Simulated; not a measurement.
# The gap of TlGaSe2 (I4/mcm): a ladder of methods and an error budget, part 2 of 3

The study climbs from cheap functionals to G0W0 on TlGaSe2 (I4/mcm) and then asks what each convergence step is worth.

Density functionals, hybrids, G0W0, plane waves, PAW. Known limits of the many-body steps: not at the basis limit; no spin-orbit coupling.

So far. Step 5 (r2SCAN): The gap stands +0.35 eV against PBE. Step 6 (HSE06): The gap stands +0.52 eV against PBE, and the valence top moves to (0.409, 0.409, -0.409).

In doubt: masses and optical values from hybrid runs of this build are listed as unsure (step 12), which bears on the screening that GW takes from such a start.

## 7. PBE0

PBE0 keeps its quarter of exact exchange at all distances, which suits crystals with ε∞ near 4 best.

This step: DFT, PBE0, plane waves, PAW.

input.yaml

```yaml
crystal:
  lattice:
    - [-4.0265, 4.0265, 3.2085]
    - [4.0265, -4.0265, 3.2085]
    - [4.0265, 4.0265, -3.2085]
  atoms:
    - { symbol: Tl, position: [0.25, 0.25, 0.0] }
    - { symbol: Tl, position: [0.75, 0.75, 0.0] }
    - { symbol: Ga, position: [0.75, 0.25, 0.5] }
    - { symbol: Ga, position: [0.25, 0.75, 0.5] }
    - { symbol: Se, position: [0.657, 0.157, 0.814] }
    - { symbol: Se, position: [0.157, 0.343, 0.5] }
    - { symbol: Se, position: [0.343, 0.843, 0.186] }
    - { symbol: Se, position: [0.843, 0.657, 0.5] }
kpoints:
  mp_grid: { grid: [4, 4, 4] }
  band_path:
    path:
      - [0.0, 0.0, 0.0]
      - [0.0, 0.0, 0.5]
      - [-0.5, 0.5, 0.5]
      - [0.4087408455, 0.4087408455, -0.4087408455]
      - [-0.4087408455, 0.5912591545, 0.4087408455]
      - [0.25, 0.25, 0.25]
      - [0.0, 0.5, 0.0]
      - [-0.4543704227, 0.5456295773, 0.4543704227]
    npoints: 1
hamiltonian:
  xc: pbe0
scf:
  occupations: { method: fixed }
  n_extra_bands: 6
output:
  forces: true
  stress: true
  eigenvalues: true
```

Run with:

```
> dft run input.yaml --threads 3 --pin off --max-ram 64512MiB --backend cuda --events-out ev --progress --plain --runs-dir out --devices 1 --max-vram 24GiB  # rebuilt from the run's record
```

Numbers of over 12 decimals in the logs are rounded to 6 here.

What it wrote:

```text
[...]
GPUs: using 1 of 1 available (devices: 1).
[...]
GPU FFT provider: cuFFT
GPU libraries: cuBLAS 13.8.2, cuFFT 12.4.0, cuSOLVER 12.3.4
Crystal: 8 atoms, lattice volume = 208.074 Å³
Basis set: ecut = 420 eV, 4047 PW (Γ), exchange–correlation on 90×90×90 points (8 copies of the dense FFT grid, shifted against one another)
[...]
--- Band table (eV; the first three rows and the last of 13) ---
  k-point 0: bands = [... 54 lower, 5.5014, 5.6491, 5.8095, 5.8095, 10.8478, 11.3209, 11.5855, 11.5855, ... 2 higher]
  k-point 1: bands = [... 54 lower, 5.0260, 5.4835, 5.9915, 6.1387, 10.0629, 10.3442, 11.1489, 12.3450, ... 2 higher]
  k-point 2: bands = [... 54 lower, 5.0806, 5.7348, 5.9190, 6.0708, 9.1804, 10.1708, 10.3657, 11.4163, ... 2 higher]
  k-point 12: bands = [... 54 lower, 4.9728, 4.9728, 6.0356, 6.8372, 8.4358, 11.2901, 11.5750, 11.5750, ... 2 higher]
[key lines of the parts left out:]
Free energy (F): -52343.171266 eV
Fermi energy:    6.837182 eV
P = ⅓ Tr σ = 2.1994 GPa (21.994 kbar)
```

Elapsed: 68 s, on 1 × NVIDIA H100 80GB HBM3 (shared by 3 runs) with 3 threads of AMD EPYC 7R13 (Zen 3), shared host; peak memory 4.2 GiB; 2.8 min of CPU time.

Numbers from this step:

| Item | Value |
| --- | --- |
| gap | 1.594 eV |
| valence top at | Z |
| conduction bottom at | M |
| least direct gap | 1.599 eV |

The gap stands +1.13 eV against PBE, and the valence top moves to (0.409, 0.409, -0.409).

## 8. DDH-PBE0

Here the share of exact exchange is set once to one over ε∞ of the semilocal ground state, the screening that GW applies at long range.

This step: DFT, dielectric-dependent PBE0 (fraction 1/eps_inf of PBE), plane waves, PAW.

Edit input.yaml of step 7 so:

```diff
@@ -14,2 +14,3 @@
     - { symbol: Se, position: [0.843, 0.657, 0.5] }
+  host: atoms
 kpoints:
@@ -28,3 +29,6 @@
 hamiltonian:
-  xc: pbe0
+  xc:
+    exchange: pbe
+    correlation: pbe
+    exx: { coeff: inverse_dielectric }
 scf:
```

What it wrote:

```text
[...]
the fraction of exact exchange is that of a crystal of Tl2Ga2Se4
GPUs: using 1 of 1 available (devices: 1).
[...]
a weight of exact exchange comes from the crystal, and the text's number only plans the run
Solving k-mesh 2×2×2 for the fraction of exact exchange
[...]
--- Band table (eV; the first three rows and the last of 13) ---
  k-point 0: bands = [... 54 lower, 6.0991, 6.1731, 6.3529, 6.3529, 10.5396, 10.8857, 11.2456, 11.2456, ... 2 higher]
  k-point 1: bands = [... 54 lower, 5.6213, 6.0148, 6.5158, 6.6779, 9.8034, 10.0010, 10.7160, 11.9652, ... 2 higher]
  k-point 2: bands = [... 54 lower, 5.6199, 6.3120, 6.4217, 6.5941, 8.9547, 9.8439, 9.9828, 11.0765, ... 2 higher]
  k-point 12: bands = [... 54 lower, 5.5693, 5.5693, 6.5930, 7.2820, 8.2177, 10.8276, 11.2203, 11.2203, ... 2 higher]
[key lines of the parts left out:]
Free energy (F): -52338.431076 eV
Fermi energy:    7.281974 eV
P = ⅓ Tr σ = 3.0117 GPa (30.117 kbar)
```

Wall time 89 s (1 × NVIDIA H100 80GB HBM3 (shared by 3 runs) with 3 threads); peak memory 4.3 GiB.

This step gave:

```
gap                     : 0.9348 eV
valence top at          : k = (-0.454, 0.546, 0.454)
conduction bottom at    : M
least direct gap        : 0.9357 eV
exact-exchange fraction : 0.1073
```

The gap stands +0.47 eV against PBE; the share of exchange is 0.107, one over an ε∞ of 9.3.

## 9. Dielectric tensor

ε∞ sets how strongly the crystal screens. Perturbation theory gives it with local fields and without a sum over empty bands.

This step: dielectric response by perturbation theory, PBE, plane waves, PAW.

input.yaml

```yaml
crystal:
  lattice:
    - [-4.0265, 4.0265, 3.2085]
    - [4.0265, -4.0265, 3.2085]
    - [4.0265, 4.0265, -3.2085]
  atoms:
    - { symbol: Tl, position: [0.25, 0.25, 0.0] }
    - { symbol: Tl, position: [0.75, 0.75, 0.0] }
    - { symbol: Ga, position: [0.75, 0.25, 0.5] }
    - { symbol: Ga, position: [0.25, 0.75, 0.5] }
    - { symbol: Se, position: [0.657, 0.157, 0.814] }
    - { symbol: Se, position: [0.157, 0.343, 0.5] }
    - { symbol: Se, position: [0.343, 0.843, 0.186] }
    - { symbol: Se, position: [0.843, 0.657, 0.5] }
kpoints:
  mp_grid: { grid: [4, 4, 4] }
hamiltonian:
  xc: pbe
scf:
  occupations: { method: fixed }
dielectric: {}
```

What it wrote:

```text
GPUs: using 1 of 1 available (devices: 1).
[...]
GPU FFT provider: cuFFT
GPU libraries: cuBLAS 13.8.2, cuFFT 12.4.0, cuSOLVER 12.3.4
Crystal: 8 atoms, lattice volume = 208.074 Å³
Basis set: ecut = 420 eV, 4047 PW (Γ), exchange–correlation on 96×96×96 points (8 copies of the dense FFT grid, shifted against one another)
Bands: 70, of which v1, the nominal top of the filled ones, is band 58 counted from 1 (57 counted from 0)
Symmetry: 16 space group operations
k-points: 24 of 64 (irreducible under 2 space group operations, time reversal used)
[...]
GPU buffer pool allocated for 110592 grid points (all kernels)
[...]
SCF iter   1: F=—  HF=-52335.017307 eV  |F-HF|=—  |Δ(HF+E_count)|=         —  Δρ=7.53e-4  dr2=7.87e-4  ethr=1.77e-3  ⟨swp⟩=5.0  Hψ=5647  notcnv=0  defer=230
[...]
SCF iter   9: F=-52335.018324 eV  HF=-52335.018324 eV  |F-HF|=1.46e-11  |Δ(HF+E_count)|=  3.49e-10  Δρ=8.67e-8  dr2=1.60e-11  ethr=1.00e-12  ⟨swp⟩=9.7  Hψ=7252  notcnv=0
SCF 1 converged in 9 iterations: F = -52335.018324 eV  dr2 = 1.60e-11
[...]
the response reads at least the filled bands of the reference SCF and the lowest empty band at each k-point, and that SCF's band table does not vouch for those bands. The notice of the band table in this run's record says why
[...]
Free energy (F): -52335.018324 eV
[...]
Internal energy: -52335.018324 eV  (E = F + TS)
E sigma→0 (E₀):  -52335.018324 eV
Fermi energy:    7.606337 eV
[...]
--- Band table (eV; the first three rows and the last of 24) ---
  k-point 0: bands = [... 54 lower, 6.5354, 6.5536, 6.7501, 6.7501, 10.3109, 10.5689, 10.9935, 10.9935, ... 8 higher]
  k-point 1: bands = [... 54 lower, 6.0581, 6.4011, 6.8997, 7.0688, 9.6161, 9.7543, 10.3957, 11.6809, ... 8 higher]
  k-point 2: bands = [... 54 lower, 6.0132, 6.7305, 6.7912, 6.9706, 8.7999, 9.6112, 9.7044, 10.8259, ... 8 higher]
  k-point 23: bands = [... 54 lower, 6.0076, 6.0076, 6.9972, 7.6063, 8.0701, 10.4868, 10.9602, 10.9602, ... 8 higher]
--- Dielectric response (ions clamped): 3 representative field directions + reference, inside a basis on a mesh of 216 k-points (Σ response iterations 18) ---
  ε∞ (high-frequency dielectric tensor):
        9.015318     0.000000     0.000000
        0.000000     9.015318     0.000000
        0.000000     0.000000     9.896064
  Born effective charges Z* (e; rows j = field, columns β = displacement):
    site 0:
         2.56175   -0.00000   -0.00000
         0.00000    2.56175   -0.00000
        -0.00000   -0.00000    2.07656
    site 1:
         2.56175    0.00000    0.00000
        -0.00000    2.56175   -0.00000
[...]
site 2:
[...]
site 3:
[...]
site 4:
[...]
site 5:
[...]
site 6:
[...]
0.00000    0.00000   -2.95849
    site 7:
        -2.18830    0.15041    0.00000
         0.15041   -2.18830    0.00000
         0.00000    0.00000   -2.95849
  Z* charge neutrality: 2.412e-2 e pre-enforcement
  solved inside a basis spanned on kpoints, on 6×6×6 k-points, its susceptibility summed on 8×8×8: ε∞ is read to err by 7.4e-2, Z* by 4.8e-2 e (field_mesh: kpoints solves on kpoints); Z* is corrected for what the basis lacks
[key lines of the parts left out:]
SCF converged after 9 iterations
```

Wall time 42 s (1 × NVIDIA H100 80GB HBM3 (shared by 3 runs) with 3 threads); peak memory 2.6 GiB; 89 s of CPU time.

Numbers from this step:

| Property | Result |
| --- | --- |
| stated error of ε∞ | 0.074 |

One over ε∞ averages 0.11, well under the quarter of exact exchange in PBE0, which by this rule of thumb may open the gap too far, though a start with so narrow a gap overstates ε∞.

High-frequency dielectric tensor:

```
9.02 0.00 0.00
0.00 9.02 0.00
0.00 0.00 9.90
```

## 10. G0W0, 4×4×4 mesh, 338 empty bands, screening to 80 eV

Now the one-shot GW correction: screening in the RPA, then the self-energy of the levels asked for.

This step: G0W0 on PBE, plane waves, PAW.

Edit input.yaml of step 9 so:

```diff
@@ -20,2 +20,7 @@
   occupations: { method: fixed }
-dielectric: {}
+gw:
+  n_empty_bands: 338
+  ecut_chi: 80.0
+  qp_bands: [v2, c2]
+  qp_kpoints: band_edges
+  screening: { model: contour_deformation }
```

What it wrote:

```text
GPUs: using 1 of 1 available (devices: 1).
[...]
GPU FFT provider: cuFFT
GPU libraries: cuBLAS 13.8.2, cuFFT 12.4.0, cuSOLVER 12.3.4
Crystal: 8 atoms, lattice volume = 208.074 Å³
Basis set: ecut = 420 eV, 4047 PW (Γ)
Bands: 70, of which v1, the nominal top of the filled ones, is band 58 counted from 1 (57 counted from 0)
Symmetry: 16 space group operations
[...]
k-points: 13 of 64
[...]
2    60      9.6113    -8.4309    -3.3578   -12.0615  0.7932     9.8852     9.8841  root
[...]
12    57      6.9973   -17.2651     2.1548   -14.6553  0.7419     6.5372     6.5423  root
    12    58      7.6064   -17.5593     1.4159   -15.7321  0.7615     7.1920     7.1951  root
    12    59      8.0701    -8.4330    -2.8688   -11.4502  0.7941     8.2189     8.2185  root
    12    60     10.4869   -10.6113    -3.7861   -14.9418  0.7649    11.0380    11.0312  root
[key lines of the parts left out:]
SCF converged after 7 iterations
Free energy (F): -52335.018325 eV
Fermi energy:    7.606381 eV
```

Run time: 29 s. Hardware: 1 × NVIDIA H100 80GB HBM3 (shared by 3 runs) with 3 threads; peak memory 1.9 GiB.

This step gave:

* bands summed: 396
* RPA ε∞ on this mesh (eigenvalues): 8.744, 8.744, 9.290
* plane waves in the screening matrix: 341
* G0W0 gap on the mesh: 1.023 eV
* k of the valence top: -0.5, -0.5, -0.5
* k of the conduction bottom: -0.5, -0.5, -0.5
* starting gap on the mesh: 0.4638 eV
* least direct G0W0 gap on the computed points: 1.023 eV

The gap on the mesh goes from 0.46 eV to 1.02 eV, a correction of +0.56 eV. Between the two edge states, bare exchange in place of the xc potential would open the gap by 4.84 eV, and correlation takes back 4.28 eV.

## 11. G0W0, 4×4×4 mesh, 956 empty bands, screening to 160 eV

Bands and screening cutoff are moved together, since each hides the error of the other.

Edit input.yaml of step 10 so:

```diff
@@ -21,4 +21,4 @@
 gw:
-  n_empty_bands: 338
-  ecut_chi: 80.0
+  n_empty_bands: 956
+  ecut_chi: 160.0
   qp_bands: [v2, c2]
```

What it wrote:

```text
GPUs: using 1 of 1 available (devices: 1).
[...]
GPU FFT provider: cuFFT
GPU libraries: cuBLAS 13.8.2, cuFFT 12.4.0, cuSOLVER 12.3.4
Crystal: 8 atoms, lattice volume = 208.074 Å³
Basis set: ecut = 420 eV, 4047 PW (Γ)
Bands: 70, of which v1, the nominal top of the filled ones, is band 58 counted from 1 (57 counted from 0)
Symmetry: 16 space group operations
[...]
k-points: 13 of 64
[...]
GPU buffer pool allocated for 91125 grid points (all kernels)
[...]
SCF iter   1: F=—  HF=-52335.017903 eV  |F-HF|=—  |Δ(HF+E_count)|=         —  Δρ=7.53e-4  dr2=7.79e-4  ethr=1.77e-3  ⟨swp⟩=5.0  Hψ=3054  notcnv=0  defer=125
[...]
SCF iter   7: F=-52335.018325 eV  HF=-52335.018325 eV  |F-HF|=2.63e-8  |Δ(HF+E_count)|=   7.35e-8  Δρ=2.99e-6  dr2=1.86e-8  ethr=8.62e-11  ⟨swp⟩=9.2  Hψ=3643  notcnv=0
SCF 1 converged in 7 iterations: F = -52335.018325 eV  dr2 = 1.86e-8
[...]
G₀W₀ screening: q 1/13
[... further progress lines ...]
[...]
SCF converged after 7 iterations
Free energy (F): -52335.018325 eV
[...]
Internal energy: -52335.018325 eV  (E = F + TS)
E sigma→0 (E₀):  -52335.018325 eV
Fermi energy:    7.606381 eV
[...]
--- Band table (eV; the first three rows and the last of 13) ---
  k-point 0: bands = [... 54 lower, 6.5354, 6.5537, 6.7501, 6.7501, 10.3109, 10.5690, 10.9935, 10.9935, ... 8 higher]
  k-point 1: bands = [... 54 lower, 6.0582, 6.4011, 6.8997, 7.0688, 9.6162, 9.7544, 10.3957, 11.6809, ... 8 higher]
  k-point 2: bands = [... 54 lower, 6.0133, 6.7306, 6.7912, 6.9707, 8.7999, 9.6113, 9.7044, 10.8259, ... 8 higher]
  k-point 12: bands = [... 54 lower, 6.0076, 6.0076, 6.9973, 7.6064, 8.0701, 10.4869, 10.9602, 10.9602, ... 8 higher]
[...]
1    57      6.8997   -17.6604     1.6346   -15.2629  0.7517     6.1234     6.1370  root
     1    58      7.0688   -17.8524     1.7478   -15.3562  0.7486     6.3077     6.3204  root
     1    59      9.6162    -9.8273    -3.2601   -13.0592  0.7706     9.5879     9.5879  root
     1    60      9.7544    -8.4733    -3.6507   -12.1823  0.7902     9.8127     9.8127  root
     2    57      6.7912   -16.7260     1.4307   -14.5299  0.7525     6.0114     6.0258  root
     2    58      6.9707   -17.2593     1.5909   -14.9392  0.7520     6.2299     6.2416  root
     2    59      8.7999    -9.1588    -3.0723   -12.1740  0.7844     8.7429     8.7428  root
     2    60      9.6113    -8.4309    -3.5741   -12.0615  0.7927     9.6679     9.6678  root
     4    57      6.7194   -17.3611     1.7967   -14.8158  0.7447     5.9566     5.9708  root
     4    58      7.0250   -17.3754     1.4868   -15.1350  0.7527     6.2587     6.2715  root
     4    59      9.4703    -9.5098    -3.5954   -13.2240  0.7821     9.5892     9.5890  root
     4    60      9.8325    -8.7363    -3.5781   -12.3217  0.7796     9.8398     9.8398  root
     5    57      6.7323   -17.0752     1.5527   -14.7606  0.7482     5.9555     5.9704  root
     5    58      6.7323   -17.0752     1.5527   -14.7606  0.7482     5.9555     5.9704  root
     5    59      9.9267    -8.8254    -3.7805   -12.7204  0.7803    10.0413    10.0410  root
     5    60      9.9267    -8.8254    -3.7805   -12.7204  0.7803    10.0413    10.0410  root
     7    57      6.7480   -17.0884     1.6625   -14.6780  0.7450     5.9856     6.0001  root
     7    58      6.7480   -17.0884     1.6625   -14.6780  0.7450     5.9856     6.0001  root
     7    59      9.7895    -9.0902    -3.7592   -12.9859  0.7811     9.9263     9.9260  root
     7    60      9.7895    -9.0902    -3.7592   -12.9859  0.7811     9.9263     9.9260  root
     8    57      6.7557   -17.3421     1.9944   -14.5954  0.7371     5.9875     6.0034  root
     8    58      7.4021   -17.1306     1.0807   -15.3082  0.7583     6.6494     6.6605  root
     8    59      9.7322    -9.6210    -3.7991   -13.5851  0.7770     9.8977     9.8973  root
     8    60     10.1534    -7.6441    -3.6350   -11.2966  0.7898    10.1710    10.1710  root
[...]
11    57      6.7468   -17.1276     1.8709   -14.5018  0.7404     5.9767     5.9920  root
    11    58      7.1940   -17.1600     1.3466   -15.0627  0.7541     6.4311     6.4435  root
    11    59      8.3902    -8.6386    -3.0677   -11.6616  0.7903     8.3455     8.3454  root
    11    60      9.8602    -9.3507    -3.8099   -13.3231  0.7774    10.0231    10.0227  root
    12    57      6.9973   -17.2651     1.8731   -14.6553  0.7404     6.2468     6.2607  root
    12    58      7.6064   -17.5593     1.0871   -15.7321  0.7597     6.8558     6.8663  root
    12    59      8.0701    -8.4330    -3.0568   -11.4502  0.7937     8.0306     8.0305  root
    12    60     10.4869   -10.6113    -4.1052   -14.9418  0.7640    10.7132    10.7122  root
```

The job ended after 70 s (1 × NVIDIA H100 80GB HBM3 (shared by 3 runs) with 3 threads; peak memory 4.5 GiB).

Numbers from this step:

| Item | Value |
| --- | --- |
| bands summed | 1014 |
| RPA ε∞ on this mesh (eigenvalues) | 8.738, 8.738, 9.285 |
| plane waves in the screening matrix | 987 |
| q-points in the mesh | 64 |
| G0W0 gap on the mesh | 1.164 eV |
| k of the valence top | -0.5, -0.5, -0.5 |
| k of the conduction bottom | -0.5, -0.5, -0.5 |
| starting gap on the mesh | 0.4638 eV |
| Z at the valence top | 0.7597 |
| Z at the conduction bottom | 0.7937 |
| least direct G0W0 gap on the computed points | 1.164 eV |

Against the run with 4×4×4 mesh, 338 empty bands, screening to 80 eV, the gap moves by +0.14 eV.

Limits: finite bands, cutoff and mesh; model gap, bands may invert with spin-orbit coupling; no spin-orbit coupling. v1 is the top filled band, c1 the lowest empty one. Levels before and after the correction, in eV, zero at the valence-band top of each column:

|  | conduction bottom | valence top |
| --- | --- | --- |
| Kohn-Sham | 0.46 | 0.00 |
| G0W0 | 1.16 | 0.00 |

|  | level | occupation | energy (eV) |
| --- | --- | --- | --- |
| Kohn-Sham | (-0.5 -0.5 -0.5) v2 | 2 | -0.609 |
| Kohn-Sham | (-0.5 -0.5 -0.5) v1 | 2 | 0.000 |
| Kohn-Sham | (-0.5 -0.5 -0.5) c1 | 0 | 0.464 |
| Kohn-Sham | (-0.5 -0.5 -0.5) c2 | 0 | 2.881 |
| G0W0 | (-0.5 -0.5 -0.5) v2 | 2 | -0.606 |
| G0W0 | (-0.5 -0.5 -0.5) v1 | 2 | 0.000 |
| G0W0 | (-0.5 -0.5 -0.5) c1 | 0 | 1.164 |
| G0W0 | (-0.5 -0.5 -0.5) c2 | 0 | 3.846 |

How the two edges are built up, in eV (the quasiparticle level is the starting level plus Σx plus Σc less Vxc):

| run | edge | start | Σx | Σc | Vxc | Z | QP |
| --- | --- | --- | --- | --- | --- | --- | --- |
| 396 bands | valence top | 7.61 | -17.56 | 1.42 | -15.73 | 0.76 | 7.20 |
| 396 bands | conduction bottom | 8.07 | -8.43 | -2.87 | -11.45 | 0.79 | 8.22 |
| 1014 bands | valence top | 7.61 | -17.56 | 1.09 | -15.73 | 0.76 | 6.87 |
| 1014 bands | conduction bottom | 8.07 | -8.43 | -3.06 | -11.45 | 0.79 | 8.03 |

## 12. G0W0@HSE06, 4×4×4 mesh, 956 empty bands, screening to 160 eV

One-shot GW remembers its start. Another functional's orbitals and levels show by how much.

This step: G0W0 on HSE06, plane waves, PAW.

Edit input.yaml of step 11 so:

```diff
@@ -17,3 +17,3 @@
 hamiltonian:
-  xc: pbe
+  xc: hse06
 scf:
```

What it wrote:

```text
GPUs: using 1 of 1 available (devices: 1).
[...]
GPU FFT provider: cuFFT
GPU libraries: cuBLAS 13.8.2, cuFFT 12.4.0, cuSOLVER 12.3.4
Crystal: 8 atoms, lattice volume = 208.074 Å³
Basis set: ecut = 420 eV, 4047 PW (Γ)
Bands: 70, of which v1, the nominal top of the filled ones, is band 58 counted from 1 (57 counted from 0)
Symmetry: 16 space group operations
[...]
k-points: 13 of 64
[...]
2    59      8.8865    -8.6438    -3.0908   -11.7063  0.8106     8.8582     8.8582  root
     2    60      9.8745    -8.0218    -3.5191   -11.5140  0.8159     9.8477     9.8477  root
[...]
12    57      6.3897   -17.2650     1.7016   -15.2092  0.7707     6.0336     6.0355  root
    12    58      7.1688   -17.4974     0.9314   -16.0954  0.7887     6.6954     6.6981  root
    12    59      8.1544    -8.1751    -3.0401   -11.1990  0.8169     8.1383     8.1383  root
    12    60     10.9355   -10.2202    -3.9718   -14.2321  0.7933    10.9756    10.9756  root
[key lines of the parts left out:]
Free energy (F): -52349.313034 eV
Fermi energy:    7.168775 eV
```

It took 3.3 min on 1 × NVIDIA H100 80GB HBM3 (shared by 3 runs) with 3 threads; peak memory 5.1 GiB.

Numbers from this step:

- bands summed: 1014
- RPA ε∞ on this mesh (eigenvalues): 6.567, 6.567, 7.298
- plane waves in the screening matrix: 987
- G0W0 gap on the mesh: 1.440 eV
- k of the valence top: -0.5, -0.5, -0.5
- k of the conduction bottom: -0.5, -0.5, -0.5
- starting gap on the mesh: 0.9857 eV
- least direct G0W0 gap on the computed points: 1.440 eV

Against the run with 4×4×4 mesh, 956 empty bands, screening to 160 eV on PBE, the gap moves by +0.28 eV, while the start moved by +0.52 eV.

(Part 2 of 3 ends here.)

[Paths, hosts, dates, memory and timing lines, banners, echoed tables and standing remarks are left out of the program output.]

[Logs are printed without paths, hosts, clocks, repeated set-up lines and the standing remarks that a program may print on its own settings, such as how far it seeks lower states.]

[Runs of the session that timed out or met a known fault of the program may be left out.]

[Cells called generated may have been cut or substituted from an entry of the Crystallography Open Database or the Materials Project.]

[Hosts, paths, dates, database ids (printed as entryN), source tags and the programs' standing remarks are cut or masked in the printed files.]
